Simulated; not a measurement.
# YB4Mo with scattered vacancies (1533 atoms) under strain

How stiff is YB4Mo with scattered vacancies (1533 atoms)?

Program: an electronic-structure code. Level of theory: Kohn-Sham DFT, PBE, PAW (set soft_2), plane waves. Results are calculated unless marked as measured.

## 1. Starting point

The cell holds 1533 atoms: 256 Y, 1021 B and 256 Mo. Cell: a = 24.064 Å, b = 23.300 Å, c = 28.784 Å, α = 90.0°, β = 90.0°, γ = 90.0°. It derives from YB4Mo (Pbam, COD entry), repeated 4×2×8. Pbam (COD entry) YB4Mo (cell 6.016, 11.65, 3.598, 90, 90, 90), 4 x 2 x 8 conventional cells, 3 B removed at random; not relaxed, displaced by a Gaussian of 0.02 Å.

What the set-up can't give: The main run has no spin polarisation, so any moments at edges, vacancies or dangling bonds can't form in it. The Brillouin zone is sampled at Γ only.

## 2. Single point at the start

A single point comes first, to see the forces before anything moves.

input.yaml reads:

```yaml
crystal:
  lattice:
    - [24.064, 0.0, 0.0]
    - [0.0, 23.3, 0.0]
    - [0.0, 0.0, 28.784]
  atoms:
    - { symbol: "Y", position: [0.03347, 0.07588, 0.99893] }
    - { symbol: "Y", position: [0.21655, 0.42643, 0.00125] }
    - { symbol: "Y", position: [0.09329, 0.32462, 0.99915] }
    - { symbol: "Y", position: [0.15747, 0.17378, 0.00022] }
    - { symbol: B, position: [0.08432, 0.2331, 0.06277] }
    - { symbol: B, position: [0.16586, 0.26858, 0.0625] }
    - { symbol: B, position: [0.03977, 0.4828, 0.06214] }
    - { symbol: B, position: [0.20893, 0.01736, 0.06268] }
    - { symbol: B, position: [0.07149, 0.15819, 0.06251] }
    - { symbol: B, position: [0.17967, 0.34187, 0.06227] }
    - { symbol: B, position: [0.05498, 0.4089, 0.06241] }
    - { symbol: B, position: [0.19517, 0.09275, 0.06152] }
    - { symbol: B, position: [0.12229, 0.09043, 0.06256] }
    - { symbol: B, position: [0.12946, 0.40959, 0.06252] }
    - { symbol: B, position: [0.00474, 0.33953, 0.06223] }
    - { symbol: B, position: [0.24575, 0.16046, 0.06314] }
    - { symbol: B, position: [0.09617, 0.02496, 0.06392] }
    - { symbol: B, position: [0.15581, 0.4734, 0.06284] }
    - { symbol: B, position: [0.02891, 0.27698, 0.06118] }
    - { symbol: B, position: [0.22186, 0.22379, 0.06293] }
    - { symbol: Mo, position: [0.03446, 0.20756, 0.99947] }
    - { symbol: Mo, position: [0.21787, 0.2915, 0.00031] }
    - { symbol: Mo, position: [0.09078, 0.45769, 0.99944] }
    - { symbol: Mo, position: [0.15779, 0.04249, 0.00079] }
    - { symbol: "Y", position: [0.03241, 0.07546, 0.12595] }
    - { symbol: "Y", position: [0.21742, 0.42549, 0.12502] }
    - { symbol: "Y", position: [0.09249, 0.32513, 0.12479] }
    - { symbol: "Y", position: [0.15744, 0.17597, 0.12483] }
    - { symbol: B, position: [0.08457, 0.23214, 0.18798] }
    - { symbol: B, position: [0.16549, 0.26838, 0.18714] }
    - { symbol: B, position: [0.03918, 0.48267, 0.18806] }
    - { symbol: B, position: [0.20949, 0.01716, 0.18718] }
    [... 1495 atom lines left out ...]
    - { symbol: B, position: [0.77865, 0.77522, 0.9377] }
    - { symbol: B, position: [0.97147, 0.72579, 0.93782] }
    - { symbol: Mo, position: [0.78133, 0.70721, 0.87454] }
    - { symbol: Mo, position: [0.96714, 0.79109, 0.87571] }
    - { symbol: Mo, position: [0.84252, 0.95668, 0.87465] }
    - { symbol: Mo, position: [0.90777, 0.54169, 0.87464] }
kpoints:
  mp_grid: { grid: [1, 1, 1] }
hamiltonian:
  xc: pbe
scf:
  occupations: { method: gaussian, width: 0.025 }
output:
  forces: true
```

Started as:

```bash
> dft run input.yaml --threads 32 --pin off --max-ram 143360MiB --backend cuda --events-out ev --progress --plain --runs-dir out
```

Numbers of over 12 decimals in the logs are rounded to 6 here.

Output:

```text
projector tables: rebuilt, as memory chose (as under --projector-tables rebuilt)
Engine: dft, aarch64-unknown-linux-gnu
Pseudopotentials: kind: paw
Pseudopotential: Y, paw, valence charge 11, recommended cutoff 420 eV (normal), Y.paw
Pseudopotential: B, paw, valence charge 3, recommended cutoff 420 eV (normal), B.paw
Pseudopotential: Mo, paw, valence charge 14, recommended cutoff 420 eV (normal), Mo.paw
Functional definition: PBE
  parameter kappa = 0.804
  parameter beta = 0.066725
  exchange = pbe_x(kappa = kappa, mu = beta*pi^2/3)
  correlation = pbe_c(beta = beta)
device memory: the entry about to start is reckoned to put 151.5 GiB on a device that reports 182.5 GiB free
GPU FFT provider: cuFFT
GPU libraries: cuBLAS 13.8.1, cuFFT 12.4.0, cuSOLVER 12.3.2
GPU matrix products: emulated (plane waves: as basis.precision tells), large ones in fixed point in workspaces of 1.00 GiB
Crystal: 1533 atoms, lattice volume = 16138.936 Å³
Basis set: ecut = 420 eV, 315397 PW (Γ), exchange–correlation on 324×320×400 points (8 copies of the dense FFT grid, shifted against one another)
Bands: 6265, of which v1, the nominal top of the filled ones, is band 4732 counted from 1 (4731 counted from 0)
Symmetry: 1 space group operations
Space group: P1 (ITA 1), of the structure as read, at distance tolerance 2.5e-4 Å
k-points: 1
Non-local potential: Y, projectors of the file, l = 0: 3, l = 1: 2, l = 2: 2, l = 3: 1
Non-local potential: B, projectors of the file, l = 0: 2, l = 1: 2, l = 2: 1
Non-local potential: Mo, projectors of the file, l = 0: 3, l = 1: 2, l = 2: 2, l = 3: 1
PAW form: soft (Blöchl's): semilocal exchange-correlation on the pseudo side does not see the compensation charge
PAW one-centre angular grid: Y, 590 points (default); XC on 64 Gauss nodes
PAW one-centre angular grid: B, 110 points (default); XC on 64 Gauss nodes
PAW one-centre angular grid: Mo, 590 points (default); XC on 64 Gauss nodes
Initial density: superposition of atomic densities (neutral atoms: chi_scale 0, normalization atom), corrected by the library's trained network
Initial wavefunctions: pseudopotential atomic-orbital guess
GPU buffer pool allocated for 5184000 grid points (all kernels)
GPU transforms: local potential and band sums: pruned to the plane-wave sphere, on 162×160×200
GPU projectors: on the FFT box's points about the atoms, with room for 8175020 of them (16 bands a pass); a geometry past the room, sums that fail their trial, or a want of GPU memory keeps the tables, and a block in half precision can take them where they are the faster
Functional: x = pbe(κ = 0.804, μ = 0.219515), c = pbe(β = 0.066725)
SCF iter   1: F=—  HF=-2413968.322010 eV  |F-HF|=—  |Δ(HF+E_count)|=         —  Δρ=7.19e-3  dr2=1.19e1  ethr=1.77e-3  ⟨swp⟩=5.0  Hψ=21857  notcnv=0  defer=1242
preconditioner: auto → Resta (q_TF=auto, 2.496 Å⁻¹)  ε∞=5.2  [insulator: Δε(μ)=0.062 eV  Ē_g=11.838 eV  σ=0.025 eV  W_gap=0.71  n_scr=4274 (ndim 8)  ℏωp=24.3 eV  f_vac=0.000  D(μ)=80.71/eV (n_scr^D=240)  ε∞_Penn≈5.2]
SCF iter   2: F=—  HF=-2413966.540221 eV  |F-HF|=—  |Δ(HF+E_count)|=    1.78e0  Δρ=3.71e-3  dr2=2.59e0  ethr=1.26e-4  ⟨swp⟩=2.0  Hψ=7270  notcnv=0  defer=1407
SCF iter   3: F=—  HF=-2413966.004940 eV  |F-HF|=—  |Δ(HF+E_count)|=   5.35e-1  Δρ=5.70e-4  dr2=7.37e-2  ethr=2.73e-5  ⟨swp⟩=4.0  Hψ=7363  notcnv=0  defer=654
automatic band count: iteration 3 solves 5486 bands in place of 6265: the levels show a gap, and the empty bands left out lie too high to hold charge; the band table lists the bands solved (type scf.n_extra_bands for more)
SCF iter   4: F=—  HF=-2413965.990611 eV  |F-HF|=—  |Δ(HF+E_count)|=   1.43e-2  Δρ=1.48e-4  dr2=1.97e-2  ethr=7.79e-7  ⟨swp⟩=2.0  Hψ=9050  notcnv=0  defer=654
SCF iter   5: F=—  HF=-2413965.989988 eV  |F-HF|=—  |Δ(HF+E_count)|=   6.22e-4  Δρ=4.20e-5  dr2=2.11e-3  ethr=2.08e-7  ⟨swp⟩=2.0  Hψ=8285  notcnv=0  defer=654
SCF iter   6: F=—  HF=-2413965.990017 eV  |F-HF|=—  |Δ(HF+E_count)|=   2.93e-5  Δρ=1.31e-5  dr2=1.49e-4  ethr=2.23e-8  ⟨swp⟩=2.0  Hψ=5034  notcnv=0  defer=654
SCF iter   7: F=—  HF=-2413966.006391 eV  |F-HF|=—  |Δ(HF+E_count)|=   1.64e-2  Δρ=3.94e-6  dr2=7.67e-6  ethr=1.57e-9  ⟨swp⟩=2.0  Hψ=9582  notcnv=0  defer=654
SCF iter   8: F=-2413966.006390 eV  HF=-2413966.006391 eV  |F-HF|=4.31e-7  |Δ(HF+E_count)|=   2.02e-7  Δρ=1.14e-6  dr2=6.21e-7  ethr=1.06e-11  ⟨swp⟩=3.0  Hψ=14340  notcnv=0
SCF 1 converged in 8 iterations: F = -2413966.006390 eV  dr2 = 6.21e-7
  greatest PAW one-centre occupation: 0.998 electrons in one spin orbital (limit 2), on the Mo atom at site 429 (counted from 0), in its partial waves of l = 0
SCF converged after 8 iterations
Free energy (F): -2413966.006390 eV
Harris-Foulkes:  -2413966.006391 eV  (|F-HF|=4.31e-7)
Internal energy: -2413965.953310 eV  (E = F + TS)
E sigma→0 (E₀):  -2413965.979850 eV
Entropy (-TS):   -0.053080 eV (-0.035 meV/atom)
Fermi energy:    14.769796 eV
--- Per-component energies (eV) ---
  E_band       = -26777.450507
  E_kinetic    = 243477.465313
  E_local      = -441636.370142  (includes V_loc(G=0)·N_el)
  E_nonlocal   = 60858.912662
  E_hartree    = 157099.077458
  E_xc         = -125501.306191
  E_vxc        = -150362.678776  (∫ρ·V_xc dr)
  E_paw        = -1623159.411894  (= ΣΔE_a)
  E_vpaw       = -53312.925024  (= ΣTr[D̂ρ^β])
  E_aug_tail   = 0.009449  (compensation charges beyond the density's cutoff)
  E_ewald      = -685104.329965
  E_smearing   = -0.053080  (= −TS)
  E_closure    = -0.000000  (closes the sum)
  Σ components = -2413966.006390   (vs F -2413966.006390, Δ=0.00e0)
--- Forces (eV/Å), atoms counted from 1 ---
[... 1533 lines of forces left out ...]
  max |Σ_I F_I| component: 3.51e-5 eV/Å
```

The job ended after 37 s (1 × NVIDIA GB200 with 32 threads of Arm Neoverse V2, shared host; peak memory 4.3 GiB).

That memory is the host's; the program planned 152 GiB on the GPU.

The r.m.s. force at the start is 1.3 eV/Å.

## 3. Cell and atoms relaxed

Cell and atoms are freed together, to release stress as well as forces.

input.yaml reads:

```yaml
crystal:
  lattice:
    - [24.064, 0.0, 0.0]
    - [0.0, 23.3, 0.0]
    - [0.0, 0.0, 28.784]
  atoms:
    [... the 1533 atom lines of step 2 ...]
kpoints:
  mp_grid: { grid: [1, 1, 1] }
hamiltonian:
  xc: pbe
scf:
  occupations: { method: gaussian, width: 0.025 }
output:
  forces: true
relax:
  f_tol: 0.05
  max_steps: 150
  cell: {}
```

Output:

```text
[...]
projector tables: rebuilt, as memory chose (as under --projector-tables rebuilt)
[...]
Crystal: 1533 atoms, lattice volume = 16138.936 Å³
Basis set: ecut = 420 eV, 315397 PW (Γ), exchange–correlation on 324×320×400 points (8 copies of the dense FFT grid, shifted against one another)
Bands: 6265, of which v1, the nominal top of the filled ones, is band 4732 counted from 1 (4731 counted from 0)
Symmetry: 1 space group operations
[...]
k-points: 1
[...]
SCF iter   1: F=—  HF=-2413968.322033 eV  |F-HF|=—  |Δ(HF+E_count)|=         —  Δρ=7.19e-3  dr2=1.19e1  ethr=1.77e-3  ⟨swp⟩=5.0  Hψ=21857  notcnv=0  defer=1242
[...]
SCF iter   2: F=—  HF=-2413966.540233 eV  |F-HF|=—  |Δ(HF+E_count)|=    1.78e0  Δρ=3.71e-3  dr2=2.59e0  ethr=1.26e-4  ⟨swp⟩=2.0  Hψ=7270  notcnv=0  defer=1407
[...]
SCF iter   9: F=-2413966.006391 eV  HF=-2413966.006391 eV  |F-HF|=4.84e-8  |Δ(HF+E_count)|=   2.37e-8  Δρ=3.22e-7  dr2=6.11e-8  ethr=1.06e-12  ⟨swp⟩=3.0  Hψ=15211  notcnv=0
SCF 1 converged in 9 iterations: F = -2413966.006391 eV  dr2 = 6.11e-8
[...]
relax step   1: F+E_penalty+E_count = -2413966.00639053 eV  Δ(F+E_penalty+E_count) = +0.000e0 eV  max|allowed force component| = 4.999e0 eV/Å  Δτ_max = 0.0000 Å  P = +8.328 GPa  Ω = 16138.936 Å³  (9 SCF iters, dr2 threshold 1.00e-7 eV, accepted)
[... from here on, the SCF cycles and remarks between the steps are left out ...]
relax step   2: F+E_penalty+E_count = -2414101.90960552 eV  Δ(F+E_penalty+E_count) = -1.359e2 eV  max|allowed force component| = 2.455e0 eV/Å  Δτ_max = 0.1948 Å  P = +2.337 GPa  Ω = 16287.864 Å³  energy of the carried Pulay correction = -1.566e-1 eV  (10 SCF iters, dr2 threshold 1.00e-4 eV, accepted)
relax step   3: F+E_penalty+E_count = -2414153.63838948 eV  Δ(F+E_penalty+E_count) = -5.173e1 eV  max|allowed force component| = 5.875e-1 eV/Å  Δτ_max = 0.1717 Å  P = -0.651 GPa  Ω = 16324.219 Å³  energy of the carried Pulay correction = -1.946e-1 eV  (7 SCF iters, dr2 threshold 1.00e-4 eV, accepted)
relax step   4: F+E_penalty+E_count = -2414154.05359424 eV  Δ(F+E_penalty+E_count) = -4.152e-1 eV  max|allowed force component| = 5.622e-1 eV/Å  Δτ_max = 0.0870 Å  P = -0.014 GPa  Ω = 16264.294 Å³  energy of the carried Pulay correction = -1.319e-1 eV  (6 SCF iters, dr2 threshold 2.16e-5 eV, accepted)
relax step   5: F+E_penalty+E_count = -2414154.48977116 eV  Δ(F+E_penalty+E_count) = -4.362e-1 eV  max|allowed force component| = 1.806e-1 eV/Å  Δτ_max = 0.0504 Å  P = +0.103 GPa  Ω = 16265.255 Å³  energy of the carried Pulay correction = -1.329e-1 eV  (6 SCF iters, dr2 threshold 1.98e-5 eV, accepted)
relax step   6: F+E_penalty+E_count = -2414154.49392951 eV  Δ(F+E_penalty+E_count) = -4.158e-3 eV  max|allowed force component| = 6.650e-2 eV/Å  Δτ_max = 0.0212 Å  P = -0.009 GPa  Ω = 16272.181 Å³  energy of the carried Pulay correction = -1.402e-1 eV  (6 SCF iters, dr2 threshold 2.04e-6 eV, accepted)
relax step   7: F+E_penalty+E_count = -2414154.49618988 eV  Δ(F+E_penalty+E_count) = -2.260e-3 eV  max|allowed force component| = 3.689e-2 eV/Å  Δτ_max = 0.0057 Å  P = +0.000 GPa  Ω = 16271.840 Å³  energy of the carried Pulay correction = -1.398e-1 eV  (6 SCF iters, dr2 threshold 2.76e-7 eV, accepted)
relax step   8: F+E_penalty+E_count = -2414154.63061828 eV  Δ(F+E_penalty+E_count) = -1.344e-1 eV  max|allowed force component| = 3.687e-2 eV/Å  Δτ_max = 0.0000 Å  P = +0.005 GPa  Ω = 16271.840 Å³  stress off target by 6.52e-3 GPa  SCF on the basis re-selected at this cell (its energy is not comparable with the rows above)  (6 SCF iters)
basis re-selected at this cell: Δ(F+E_penalty+E_count) = -1.344e-1 eV, ΔP = +0.005 GPa vs the last step (what re-selecting the basis moved, of the pressure what is left beyond the Pulay correction that the steps carried, after the strain that the cell walked since its last selection, [...]
SCF converged after 6 iterations
Free energy (F): -2414154.630618 eV
[...]
Internal energy: -2414154.608138 eV  (E = F + TS)
E sigma→0 (E₀):  -2414154.619378 eV
Entropy (-TS):   -0.022480 eV (-0.015 meV/atom)
Fermi energy:    14.537643 eV
[...]
Σ components = -2414154.630618   (vs F -2414154.630618, Δ=0.00e0)
--- Forces (eV/Å), atoms counted from 1 ---
[... 1533 lines of forces left out ...]
  max |Σ_I F_I| component: 1.08e-6 eV/Å
--- Stress (GPa, compression-positive) ---
        0.003889       0.001064       0.000134
        0.001064       0.006030      -0.000356
        0.000134      -0.000356       0.005039
  P = ⅓ Tr σ = 0.0050 GPa (0.050 kbar)
--- Band table (eV) ---
[... left out ...]
--- Relaxed structure (7 steps of the walk, 7 accepted, 1 SCFs on fresh bases) ---
  F+E_penalty+E_count = -2414154.63061828 eV   max|allowed force component| = 3.687e-2 eV/Å   (the final SCF, on the basis selected at the relaxed cell)
  cell:  # Å, volume = 16271.8402 Å³
    - [24.134720, 0.00439074, 4.178692425925116e-5]
    - [0.00425134, 23.313561, -2.961340293340033e-5]
    - [4.9983162727654816e-5, -3.658335579549335e-5, 28.919169]
  atoms:
[... 1533 atom lines left out ...]
```

Wall time 5.6 min (1 × NVIDIA GB200 with 32 threads); peak memory 4.5 GiB; 12 min of CPU time.

The program notes that the band table was not solved further than the SCF left it.

The relaxation converged after 7 steps, with a largest force component of 0.037 eV/Å.

## 4. Single point at the relaxed geometry

The electronic structure is read at the final geometry, in a run of its own.

input.yaml reads:

```yaml
crystal:
  lattice:
    - [24.13472, 0.00439, 4.0e-05]
    - [0.00425, 23.31356, -3.0e-05]
    - [5.0e-05, -4.0e-05, 28.91917]
  atoms:
    - { symbol: "Y", position: [0.03159, 0.07474, 0.00036] }
    - { symbol: "Y", position: [0.2183, 0.42509, 2.0e-05] }
    - { symbol: "Y", position: [0.09341, 0.32482, 6.0e-05] }
    - { symbol: "Y", position: [0.15674, 0.17494, 0.00014] }
    - { symbol: B, position: [0.09167, 0.2339, 0.06267] }
    - { symbol: B, position: [0.15839, 0.26595, 0.06262] }
    [... 1521 atom lines left out ...]
    - { symbol: B, position: [0.77875, 0.77493, 0.93764] }
    - { symbol: B, position: [0.97154, 0.72659, 0.93761] }
    - { symbol: Mo, position: [0.78241, 0.70925, 0.87517] }
    - { symbol: Mo, position: [0.96771, 0.79189, 0.87507] }
    - { symbol: Mo, position: [0.84275, 0.95844, 0.87515] }
    - { symbol: Mo, position: [0.90725, 0.54202, 0.87544] }
kpoints:
  mp_grid: { grid: [1, 1, 1] }
hamiltonian:
  xc: pbe
scf:
  occupations: { method: gaussian, width: 0.025 }
output:
  forces: true
  stress: true
  populations: true
  dos:
    method: { smearing: { sigma: 0.15 } }
    de: 0.1
    projected: { site_lists: { B: [B], Mo: [Mo], "Y": ["Y"] } }
  eigenvalues: true
  write_density: true
  write_potential: true
  volumetric_format: npy
```

Output:

```text
projector tables: rebuilt, as memory chose (as under --projector-tables rebuilt)
[...]
GPU FFT provider: cuFFT
GPU libraries: cuBLAS 13.8.1, cuFFT 12.4.0, cuSOLVER 12.3.2
[...]
Crystal: 1533 atoms, lattice volume = 16271.840 Å³
Basis set: ecut = 420 eV, 317847 PW (Γ), exchange–correlation on 324×320×400 points (8 copies of the dense FFT grid, shifted against one another)
Bands: 6265, of which v1, the nominal top of the filled ones, is band 4732 counted from 1 (4731 counted from 0)
Symmetry: 1 space group operations
[...]
k-points: 1
[...]
GPU buffer pool allocated for 5184000 grid points (all kernels)
[...]
SCF iter   1: F=—  HF=-2414156.470648 eV  |F-HF|=—  |Δ(HF+E_count)|=         —  Δρ=6.65e-3  dr2=9.53e0  ethr=1.77e-3  ⟨swp⟩=6.0  Hψ=21880  notcnv=0  defer=1231
[...]
SCF iter   9: F=-2414154.630424 eV  HF=-2414154.630424 eV  |F-HF|=2.24e-8  |Δ(HF+E_count)|=   2.24e-8  Δρ=2.31e-7  dr2=2.90e-8  ethr=1.06e-12  ⟨swp⟩=22.0  Hψ=43236  notcnv=0
SCF 1 converged in 9 iterations: F = -2414154.630424 eV  dr2 = 2.90e-8
[...]
SCF converged after 9 iterations
Free energy (F): -2414154.630424 eV
[...]
Internal energy: -2414154.607947 eV  (E = F + TS)
E sigma→0 (E₀):  -2414154.619185 eV
Entropy (-TS):   -0.022477 eV (-0.015 meV/atom)
Fermi energy:    14.537647 eV
[...]
--- Forces (eV/Å), atoms counted from 1 ---
[... 1533 lines of forces left out ...]
  max |Σ_I F_I| component: 3.34e-5 eV/Å
--- Stress (GPa, compression-positive) ---
        0.003838       0.001200       0.000107
        0.001200       0.005776      -0.000433
        0.000107      -0.000433       0.004949
  P = ⅓ Tr σ = 0.0049 GPa (0.049 kbar)
--- Band table (eV) ---
[... left out ...]
--- Löwdin populations: 1533 sites ---
  site symbol       q [e]
[... 1533 lines, one an atom, left out ...]
  spilling = 0.001843 (of n_electrons = 9463.000000)
```

Run time: 100 s. Hardware: 1 × NVIDIA GB200 with 32 threads; peak memory 27 GiB.

That memory is the host's; the program planned 154 GiB on the GPU.

The run gave:

```
free energy                             : -2414154.6304 eV
free energy per atom                    : -1574.7910 eV/atom
SCF cycles                              : 9
pressure                                : 0.004854 GPa
r.m.s. force component                  : 0.00226 eV/Å
longest force                           : 0.04026 eV/Å
Fermi energy                            : 14.54 eV
levels partly filled by over 2 per cent : 2
spilling of the projection              : 0.001843
```

Löwdin charges by element and coordination (they lack the spilled electrons, 0.011 e an atom on average):

```
element  coordination  atoms  mean charge (e)  spread   least    most
      B           all   1021           -0.335  0.0113  -0.429  -0.311
      B             8      9           -0.384  0.0405  -0.429  -0.311
      B             9   1012           -0.335  0.0096  -0.357  -0.314
     Mo           all    256            0.664  0.0064   0.627   0.675
     Mo             9      8            0.632  0.0046   0.627   0.637
     Mo            10    248            0.665  0.0025   0.645   0.675
      Y           all    256            0.741  0.0064   0.683   0.751
      Y            12      2            0.683       0   0.683   0.683
      Y            13      6            0.727  0.0064   0.722   0.737
      Y            14    248            0.742  0.0028   0.728   0.751
```

States in the cell by windows of 1 eV, zero at the Fermi level; some projections on atomic orbitals stand beside the total:

```
from (eV)  to (eV)  total    B p   Mo d    Y d    B s
      -18      -13    0.0    0.0    0.0    0.0    0.0
      -13      -12   56.2    8.0    3.1    0.5   25.9
      -12      -11  146.7   29.3    7.6    5.1   74.2
      -11      -10  228.5   63.8   13.8   13.6  107.5
      -10       -9  328.1   93.0   40.5   28.9  142.2
       -9       -8  292.7  104.4   40.3   21.6  111.5
       -8       -7  248.0  110.3   36.4   15.9   76.6
       -7       -6  241.0  129.0   29.4   17.7   53.3
       -6       -5  488.8  295.8   76.1   30.3   56.8
       -5       -4  570.2  326.7  141.5   38.3   31.6
       -4       -3  879.9  491.8  239.9   88.7   22.7
       -3       -2  859.1  488.3  220.2  103.2   20.0
       -2       -1  652.9  296.1  228.5   98.9   10.4
       -1        0  375.0  100.9  202.6   54.6    5.2
        0        1  358.5   77.3  199.8   67.7    5.1
        1        2  465.8  123.9  232.1   87.3    9.6
        2        3  486.6  139.6  196.3  120.9   14.4
        3        4  589.1  153.2  175.7  207.2   29.8
```

Between -26 and -18 eV lie 1536 more states.

The stored curve holds about 6903 of the 9463 electrons; the rest, give or take the few that broadening carries across the Fermi level, lie in deeper levels below its range.

Not all projections were asked for or kept, so they needn't add up to the total.

(Part 1 of 2 ends here.)

[Logs are printed without paths, hosts, clocks, repeated set-up lines and the standing remarks that a program may print on its own settings, such as how far it seeks lower states.]

[Hosts, paths, dates, database ids (printed as entryN), source tags and the programs' standing remarks are cut or masked in the printed files.]
